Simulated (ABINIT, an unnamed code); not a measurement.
# Mg2Ge (Fm-3m): G0W0 with ABINIT, start to end, part 2 of 3

Wanted: ground state, empty states, screening and self-energy for Mg2Ge (Fm-3m).

ABINIT 10.8.3; PBE and many-body steps on it, plane waves. Known limits of the many-body steps: not at the basis limit; mesh may overstate the screening; no spin-orbit coupling; coarse k mesh.

So far. Step 2 (Ground state): The gap is indirect, with the least direct gap 0.91 eV higher.

The database entry behind the starting cell differs from later determinations by our own check (0.1 to 0.3 % short, probably kX units), so it need not match the best structure at ambient conditions.

## 3. Bands along the symmetry lines

Level of this step: DFT, PBE, plane waves, norm-conserving pseudopotentials (ABINIT).

Levels along a band path, at the cheap level, show where the edges lie and whether the meshes to come will hold them.

Input file run.abi:

```
acell 3*1.0 Angstrom
rprim 
  0.000000000000 3.189000000000 3.189000000000
  3.189000000000 0.000000000000 3.189000000000
  3.189000000000 3.189000000000 -0.000000000000
ntypat 2
znucl 12 32
natom 3
typat 1 1 2
xred 
  0.250000000000 0.250000000000 0.250000000000
  0.750000000000 0.750000000000 0.750000000000
  0.000000000000 0.000000000000 0.000000000000
pp_dirpath "pseudos"
pseudos "Mg.upf, Ge.upf"
ecut 56
iscf -2
irdden 1
kptopt 0
nkpt 50
kpt 
  0.00000000 0.00000000 0.00000000
  0.06250000 0.00000000 0.06250000
  0.12500000 0.00000000 0.12500000
  0.18750000 0.00000000 0.18750000
  0.25000000 0.00000000 0.25000000
  0.31250000 0.00000000 0.31250000
  0.37500000 0.00000000 0.37500000
  0.43750000 0.00000000 0.43750000
  0.50000000 0.00000000 0.50000000
  0.51562500 0.03125000 0.51562500
  0.53125000 0.06250000 0.53125000
  0.54687500 0.09375000 0.54687500
  0.56250000 0.12500000 0.56250000
  0.57812500 0.15625000 0.57812500
  0.59375000 0.18750000 0.59375000
  0.60937500 0.21875000 0.60937500
  0.62500000 0.25000000 0.62500000
  0.37500000 0.37500000 0.75000000
  0.32812500 0.32812500 0.65625000
  0.28125000 0.28125000 0.56250000
  0.23437500 0.23437500 0.46875000
  0.18750000 0.18750000 0.37500000
  0.14062500 0.14062500 0.28125000
  0.09375000 0.09375000 0.18750000
  0.04687500 0.04687500 0.09375000
  0.00000000 0.00000000 0.00000000
  0.06250000 0.06250000 0.06250000
  0.12500000 0.12500000 0.12500000
  0.18750000 0.18750000 0.18750000
  0.25000000 0.25000000 0.25000000
  0.31250000 0.31250000 0.31250000
  0.37500000 0.37500000 0.37500000
  0.43750000 0.43750000 0.43750000
  0.50000000 0.50000000 0.50000000
  0.50000000 0.46875000 0.53125000
  0.50000000 0.43750000 0.56250000
  0.50000000 0.40625000 0.59375000
  0.50000000 0.37500000 0.62500000
  0.50000000 0.34375000 0.65625000
  0.50000000 0.31250000 0.68750000
  0.50000000 0.28125000 0.71875000
  0.50000000 0.25000000 0.75000000
  0.50000000 0.21875000 0.71875000
  0.50000000 0.18750000 0.68750000
  0.50000000 0.15625000 0.65625000
  0.50000000 0.12500000 0.62500000
  0.50000000 0.09375000 0.59375000
  0.50000000 0.06250000 0.56250000
  0.50000000 0.03125000 0.53125000
  0.50000000 0.00000000 0.50000000
istwfk *1
nband 28
nbdbuf 2
tolwfr 1e-08
nstep 40
prtwf 0
prtvol 0
indata_prefix "in"
outdata_prefix "out"
tmpdata_prefix "tmp"
```

Launch:

```sh
$ OMP_NUM_THREADS=1 mpirun -n 8 abinit run.abi > log
```

Numbers of over 12 decimals in the logs are rounded to 6 here.

The log of the run:

```text
.Version 10.8.3 of ABINIT. v10.8.2 released Aug 2026.

 Symmetries : space group Fm -3 m (#225); Bravais cF (face-center cubic)
[... echo of the input left out ...]
== DATASET  1 ==================================================================
-   mpi_nproc: 8, omp_nthreads: 1 (-1 if OMP is not activated)

--- !DatasetInfo
iteration_state: {dtset: 1, }
dimensions: {natom: 3, nkpt: 50, mband: 28, nsppol: 1, nspinor: 1, nspden: 1, mpw: 8801, }
cutoff_energies: {ecut:  56.0, pawecutdg:  -1.0, }
electrons: {nelect:   4.20000000E+01, charge:   0.00000000E+00, occopt:   1.00000000E+00, tsmear:   1.00000000E-02, }

 Real(R)+Recip(G) space primitive vectors, cartesian coordinates (Bohr,Bohr^-1):
 R(1)=  0.0000000  6.0263366  6.0263366  G(1)= -0.0829691  0.0829691  0.0829691
 R(2)=  6.0263366  0.0000000  6.0263366  G(2)=  0.0829691 -0.0829691  0.0829691
 R(3)=  6.0263366  6.0263366  0.0000000  G(3)=  0.0829691  0.0829691 -0.0829691
 Unit cell volume ucvol=  4.3771372E+02 bohr^3
 Angles (23,13,12)=  6.00000000E+01  6.00000000E+01  6.00000000E+01 degrees

 getcut: wavevector=  0.0000  0.0000  0.0000  ngfft=  60  60  60
         ecut(hartree)=     56.000   => boxcut(ratio)=   2.08989

--- Pseudopotential description ------------------------------------------------
- Mg Generated using ONCVPSP code by D. R. Hamann
- 12.00000  10.00000  171031                  znucl, zion, pspdat
12 -101130 1 -1 1510                          pspcod,pspxc,lmax,lloc,mmax
     nproj     2     2     0
  pspatm : epsatm=    9.22893308
         --- l  ekb(1:nproj) -->
             0    2.250005   -0.808630
             1   -6.469357   -2.503313
 pspatm: atomic psp has been read  and splines computed

- Ge Generated using ONCVPSP code by D. R. Hamann
- 32.00000  22.00000  171031                  znucl, zion, pspdat
12 -101130 2 -1 1560                          pspcod,pspxc,lmax,lloc,mmax
     nproj     2     2     2
  pspatm : epsatm=   22.66992952
         --- l  ekb(1:nproj) -->
             0    4.432229   -1.788817
[...]
pspatm: atomic psp has been read  and splines computed

--------------------------------------------------------------------------------

================================================================================
 prteigrs : about to open file out_EIG
 Non-SCF case, kpt    1 (  0.00000  0.00000  0.00000), residuals and eigenvalues=
  2.35E-09  4.38E-09  7.36E-09  5.46E-09  3.53E-09  2.22E-09  1.02E-09  3.43E-09
  4.06E-09  1.01E-09  1.17E-09  2.77E-09  4.21E-09  7.10E-09  6.06E-09  4.20E-09
  9.28E-09  6.59E-09  3.33E-09  4.63E-09  4.20E-09  4.90E-09  5.13E-09  2.75E-09
  6.72E-09  4.66E-09  7.78E-09  2.30E-08
 -5.8005E+00 -3.8574E+00 -3.8574E+00 -3.8574E+00 -2.6161E+00 -2.6160E+00
 -1.3952E+00 -1.3952E+00 -1.3952E+00 -1.3947E+00 -1.3947E+00 -1.3947E+00
 -6.8688E-01 -6.8688E-01 -6.8688E-01 -6.8622E-01 -6.8622E-01 -1.7647E-01
[...]
3.31E-09  9.70E-09  3.28E-06  3.31E-05
[...]
Non-SCF case, kpt    3 (  0.12500  0.00000  0.12500), residuals and eigenvalues=
[...]
Non-SCF case, kpt   49 (  0.50000  0.03125  0.53125), residuals and eigenvalues=
[...]
Non-SCF case, kpt   50 (  0.50000  0.00000  0.50000), residuals and eigenvalues=
[...]
-6.8694E-01 -6.8680E-01 -6.8680E-01 -6.8624E-01 -6.8617E-01 -1.1373E-01
  1.5313E-02  1.0813E-01  1.0813E-01  1.8738E-01  2.0239E-01  4.7361E-01
[...]
--- !ResultsGS
iteration_state: {dtset: 1, }
comment   : Summary of ground state results
lattice_vectors:
- [  0.0000000,   6.0263366,   6.0263366, ]
- [  6.0263366,   0.0000000,   6.0263366, ]
- [  6.0263366,   6.0263366,  -0.0000000, ]
lattice_lengths: [   8.52253,    8.52253,    8.52253, ]
lattice_angles: [ 60.000,  60.000,  60.000, ] # degrees, (23, 13, 12)
lattice_volume:   4.3771372E+02
convergence: {deltae:  0.000E+00, res2:  0.000E+00, residm:  9.992E-09, diffor:  0.000E+00, }
etotal    :  -3.98466811E+02
entropy   :   0.00000000E+00
fermie    :   1.82424901E-01
cartesian_stress_tensor: null
pressure_GPa: null
xred      :
- [  2.5000E-01,   2.5000E-01,   2.5000E-01, Mg]
- [  7.5000E-01,   7.5000E-01,   7.5000E-01, Mg]
- [  0.0000E+00,   0.0000E+00,   0.0000E+00, Ge]
cartesian_forces: null
force_length_stats: {min: null, max: null, mean: null, }

 Integrated electronic density in atomic spheres:
 ------------------------------------------------
 Atom  Sphere_radius  Integrated_density
[...]
================================================================================

 ----iterations are completed or convergence reached----

 Mean square residual over all n,k,spin=   45.605E-10; max=  99.918E-10
 reduced coordinates (array xred) for    3 atoms
[...]
0.750000000000      0.750000000000      0.750000000000
       0.000000000000      0.000000000000      0.000000000000

 cartesian coordinates (angstrom) at end:
[...]
length scales=  1.889726125908  1.889726125908  1.889726125908 bohr
              =  1.000000000000  1.000000000000  1.000000000000 angstroms
 prteigrs : about to open file out_EIG
 Eigenvalues (hartree) for nkpt=  50  k points:
 kpt#   1, nband= 28, wtk=  1.00000, kpt=  0.0000  0.0000  0.0000 (reduced coord)
[...]
kpt#   2, nband= 28, wtk=  1.00000, kpt=  0.0625  0.0000  0.0625 (reduced coord)
[...]
kpt#   3, nband= 28, wtk=  1.00000, kpt=  0.1250  0.0000  0.1250 (reduced coord)
[...]
kpt#  49, nband= 28, wtk=  1.00000, kpt=  0.5000  0.0313  0.5313 (reduced coord)
[...]
0.47397    0.49193    0.51232    0.52725
 kpt#  50, nband= 28, wtk=  1.00000, kpt=  0.5000  0.0000  0.5000 (reduced coord)
[...]
-1.39524   -1.39462   -1.39462   -1.39457   -0.68694   -0.68680   -0.68680   -0.68624
  -0.68617   -0.11373    0.01531    0.10813    0.10813    0.18738    0.20239    0.47361
   0.47361    0.51031    0.51442    0.52701

== END DATASET(S) ==============================================================
================================================================================

 -outvars: echo values of variables after computation  --------
            nband          28
             nkpt          50
          spgroup         225
 [... the other variables as echoed above ...]

 Calculation completed.
```

Numbers from this step:

- gap: 0.1350 eV
- k of the valence top: 0, 0, 0
- k of the conduction bottom: 0.5, 0, 0.5
- least direct gap: 1.045 eV

The gap is 0.135 eV, as in the run before at this level.

The electronic bands at the labelled points (eV, zero at the top of the highest filled band):

| point | band 18 | band 19 | band 20 | band 21 | band 22 | band 23 | band 24 | band 25 |
| --- | --- | --- | --- | --- | --- | --- | --- | --- |
| Γ | -9.77 | 0.00 | 0.00 | 0.00 | 1.05 | 2.81 | 2.81 | 2.81 |
| halfway | -9.10 | -2.73 | -1.30 | -1.30 | 1.37 | 1.74 | 5.12 | 5.12 |
| X | -8.06 | -4.55 | -2.02 | -2.02 | 0.14 | 0.54 | 7.92 | 7.92 |
| halfway | -8.05 | -4.44 | -2.67 | -1.94 | 0.38 | 1.35 | 7.19 | 7.23 |
| U | -8.08 | -4.11 | -3.52 | -1.69 | 0.70 | 3.13 | 6.06 | 6.10 |
| jump to K | -8.08 | -4.11 | -3.52 | -1.69 | 0.70 | 3.13 | 6.06 | 6.10 |
| halfway | -9.04 | -3.17 | -2.01 | -0.40 | 2.28 | 3.61 | 3.67 | 3.70 |
| Γ | -9.77 | 0.00 | 0.00 | 0.00 | 1.05 | 2.81 | 2.81 | 2.81 |
| halfway | -9.27 | -3.01 | -0.45 | -0.45 | 1.40 | 3.25 | 3.25 | 4.78 |
| L | -8.52 | -4.87 | -0.74 | -0.74 | 1.01 | 2.75 | 2.75 | 4.84 |
| halfway | -8.30 | -4.48 | -2.61 | -1.52 | 2.26 | 2.37 | 4.73 | 5.33 |
| W | -8.03 | -3.69 | -3.69 | -2.72 | 2.78 | 3.73 | 3.78 | 3.78 |
| halfway | -8.04 | -4.33 | -2.73 | -2.43 | 1.13 | 1.64 | 5.87 | 6.34 |
| X | -8.06 | -4.55 | -2.02 | -2.02 | 0.14 | 0.54 | 7.92 | 7.92 |

The electronic bands as a text plot (rows in eV, shown from -8.0 to 4.1 only):

```
    3.9 |                     +++++++      +         +   +++
    3.4 |  ++             +      ++      ++++       +    + +
    2.8 |++              +         ++++++++  +++++++   ++++ +
    2.3 |  +++                  +++                 +++++  +
    1.8 |    +++        +     ++   ++    ++         ++      ++
    1.3 | +   ++       +    ++       +  +  +++++  ++         ++
    0.8 |+      +++++ +  +++          ++        ++            +++
    0.3 |         +++++++                                      ++
   -0.2 |**                     ************
   -0.7 | ****                **   ***  *   ********
   -1.2 |  ** **           ***   **      **       ****
   -1.7 |       ***    ****        **               * **
   -2.2 |    *     ****         *          *         *  *    ****
   -2.7 |     **       **     ** **                   *  ******
   -3.2 |       **       *  **  *           *          **   *
   -3.7 |                 ******             **          ***
   -4.2 |         ***  ****                    *       **   ***
   -4.7 |            **                         *******        **
   -5.2 |
   -5.7 |
   -6.2 |
   -6.7 |
   -7.2 |
   -7.7 |
         Γ           X  U|K            Γ         L        W     X
```

## 4. Empty states on the mesh, 4×4×4 mesh, 479 bands

The sums over transitions need many empty states on a uniform mesh; this step solves for them.

Input file run.abi:

```
acell 3*1.0 Angstrom
rprim 
  0.000000000000 3.189000000000 3.189000000000
  3.189000000000 0.000000000000 3.189000000000
  3.189000000000 3.189000000000 -0.000000000000
ntypat 2
znucl 12 32
natom 3
typat 1 1 2
xred 
  0.250000000000 0.250000000000 0.250000000000
  0.750000000000 0.750000000000 0.750000000000
  0.000000000000 0.000000000000 0.000000000000
pp_dirpath "pseudos"
pseudos "Mg.upf, Ge.upf"
ecut 56
ngkpt 4 4 4
nshiftk 1
shiftk 0 0 0
kptopt 1
chksymbreak 0
iscf -2
irdden 1
istwfk *1
nband 479
nbdbuf 42
tolwfr 1e-09
nstep 60
prtvol 0
indata_prefix "in"
outdata_prefix "out"
tmpdata_prefix "tmp"
```

The log of the run:

```text
.Version 10.8.3 of ABINIT. v10.8.2 released Aug 2026.

 Symmetries : space group Fm -3 m (#225); Bravais cF (face-center cubic)
[... echo of the input left out ...]
== DATASET  1 ==================================================================
-   mpi_nproc: 8, omp_nthreads: 1 (-1 if OMP is not activated)

--- !DatasetInfo
iteration_state: {dtset: 1, }
dimensions: {natom: 3, nkpt: 8, mband: 479, nsppol: 1, nspinor: 1, nspden: 1, mpw: 8801, }
cutoff_energies: {ecut:  56.0, pawecutdg:  -1.0, }
electrons: {nelect:   4.20000000E+01, charge:   0.00000000E+00, occopt:   1.00000000E+00, tsmear:   1.00000000E-02, }

 Real(R)+Recip(G) space primitive vectors, cartesian coordinates (Bohr,Bohr^-1):
 R(1)=  0.0000000  6.0263366  6.0263366  G(1)= -0.0829691  0.0829691  0.0829691
 R(2)=  6.0263366  0.0000000  6.0263366  G(2)=  0.0829691 -0.0829691  0.0829691
 R(3)=  6.0263366  6.0263366  0.0000000  G(3)=  0.0829691  0.0829691 -0.0829691
 Unit cell volume ucvol=  4.3771372E+02 bohr^3
 Angles (23,13,12)=  6.00000000E+01  6.00000000E+01  6.00000000E+01 degrees

 getcut: wavevector=  0.0000  0.0000  0.0000  ngfft=  60  60  60
         ecut(hartree)=     56.000   => boxcut(ratio)=   2.08989

--- Pseudopotential description ------------------------------------------------
- Mg Generated using ONCVPSP code by D. R. Hamann
- 12.00000  10.00000  171031                  znucl, zion, pspdat
12 -101130 1 -1 1510                          pspcod,pspxc,lmax,lloc,mmax
     nproj     2     2     0
  pspatm : epsatm=    9.22893308
         --- l  ekb(1:nproj) -->
             0    2.250005   -0.808630
             1   -6.469357   -2.503313
 pspatm: atomic psp has been read  and splines computed

- Ge Generated using ONCVPSP code by D. R. Hamann
- 32.00000  22.00000  171031                  znucl, zion, pspdat
12 -101130 2 -1 1560                          pspcod,pspxc,lmax,lloc,mmax
     nproj     2     2     2
  pspatm : epsatm=   22.66992952
         --- l  ekb(1:nproj) -->
             0    4.432229   -1.788817
[...]
pspatm: atomic psp has been read  and splines computed

--------------------------------------------------------------------------------

================================================================================
 prteigrs : about to open file out_EIG
 Non-SCF case, kpt    1 (  0.00000  0.00000  0.00000), residuals and eigenvalues=
  9.28E-10  1.45E-10  2.03E-10  2.10E-10  6.05E-10  9.83E-10  6.81E-11  8.45E-11
  8.74E-11  7.54E-11  6.11E-11  5.16E-11  5.41E-10  7.84E-10  3.29E-10  6.36E-10
  1.15E-10  1.92E-10  1.46E-10  1.66E-10  2.33E-10  2.99E-10  2.16E-10  1.60E-10
[...]
7.75E-06  1.67E-04  2.08E-04  1.00E-04  8.65E-04  3.29E-04  9.43E-04
 -5.8005E+00 -3.8574E+00 -3.8574E+00 -3.8574E+00 -2.6161E+00 -2.6160E+00
 -1.3952E+00 -1.3952E+00 -1.3952E+00 -1.3947E+00 -1.3947E+00 -1.3947E+00
 -6.8688E-01 -6.8688E-01 -6.8688E-01 -6.8622E-01 -6.8622E-01 -1.7647E-01
[...]
7.4371E+00  7.4371E+00  7.4429E+00  7.4429E+00  7.4430E+00  7.4641E+00
  7.4822E+00  7.4822E+00  7.4823E+00  7.4926E+00  7.4927E+00  7.4929E+00
  7.5005E+00  7.5304E+00  7.5315E+00  7.5668E+00  7.5685E+00
 prteigrs : prtvol=0 or 1, do not print more k-points.

--- !ResultsGS
iteration_state: {dtset: 1, }
comment   : Summary of ground state results
lattice_vectors:
- [  0.0000000,   6.0263366,   6.0263366, ]
- [  6.0263366,   0.0000000,   6.0263366, ]
- [  6.0263366,   6.0263366,  -0.0000000, ]
lattice_lengths: [   8.52253,    8.52253,    8.52253, ]
lattice_angles: [ 60.000,  60.000,  60.000, ] # degrees, (23, 13, 12)
lattice_volume:   4.3771372E+02
convergence: {deltae:  0.000E+00, res2:  0.000E+00, residm:  9.962E-10, diffor:  0.000E+00, }
etotal    :  -3.98466811E+02
entropy   :   0.00000000E+00
fermie    :   1.82424901E-01
cartesian_stress_tensor: null
pressure_GPa: null
xred      :
- [  2.5000E-01,   2.5000E-01,   2.5000E-01, Mg]
- [  7.5000E-01,   7.5000E-01,   7.5000E-01, Mg]
- [  0.0000E+00,   0.0000E+00,   0.0000E+00, Ge]
cartesian_forces: null
force_length_stats: {min: null, max: null, mean: null, }

 Integrated electronic density in atomic spheres:
 ------------------------------------------------
 Atom  Sphere_radius  Integrated_density
[...]
================================================================================

 ----iterations are completed or convergence reached----

 Mean square residual over all n,k,spin=   38.308E-11; max=  99.624E-11
 reduced coordinates (array xred) for    3 atoms
[...]
0.750000000000      0.750000000000      0.750000000000
       0.000000000000      0.000000000000      0.000000000000

 cartesian coordinates (angstrom) at end:
    1      1.594500     1.594500     1.594500
    2      4.783500     4.783500     4.783500
    3      0.000000     0.000000     0.000000
 length scales=  1.889726125908  1.889726125908  1.889726125908 bohr
              =  1.000000000000  1.000000000000  1.000000000000 angstroms
 prteigrs : about to open file out_EIG
 Eigenvalues (hartree) for nkpt=   8  k points:
 kpt#   1, nband=479, wtk=  0.01563, kpt=  0.0000  0.0000  0.0000 (reduced coord)
[...]
7.41235    7.41236    7.43223    7.43578    7.43578    7.43580    7.43710    7.43710
   7.44293    7.44293    7.44296    7.46412    7.48222    7.48223    7.48233    7.49265
   7.49265    7.49289    7.50052    7.53040    7.53152    7.56676    7.56848
 prteigrs : prtvol=0 or 1, do not print more k-points.

== END DATASET(S) ==============================================================
================================================================================

 -outvars: echo values of variables after computation  --------
            nband         479
             nkpt           8
          spgroup         225
 [... the other variables as echoed above ...]

 Calculation completed.
```

Numbers from this step:

```yaml
gap: 0.1350 eV
k_of_the_valence_top: 0, 0, 0
k_of_the_conduction_bottom: 0.5, 0.5, 0
least_direct_gap: 1.045 eV
k_points_computed: 8
lowest_point_of_the_top_converged_band_above_the_valence_top: 187.3607 eV
```

On this mesh the gap is 0.135 eV.

(Part 2 of 3 ends here.)

[Paths, hosts, dates, memory and timing lines, banners, echoed tables and standing remarks are left out of the program output.]

[Logs are printed without paths, hosts, clocks, repeated set-up lines and the standing remarks that a program may print on its own settings, such as how far it seeks lower states.]

[Runs of the session that timed out or met a known fault of the program may be left out.]

[Hosts, paths, dates, database ids (printed as entryN), source tags and the programs' standing remarks are cut or masked in the printed files.]

[G0W0 gaps are taken among the corrected bands and points alone; a level outside them can change the order at an edge.]

[Where the unnamed code stands beside ABINIT at settings called matched, ABINIT's density can come from a denser mesh and the files from another edition; pairs whose starting gaps differed by over 0.03 eV were left out, so agreement reads better than it is.]
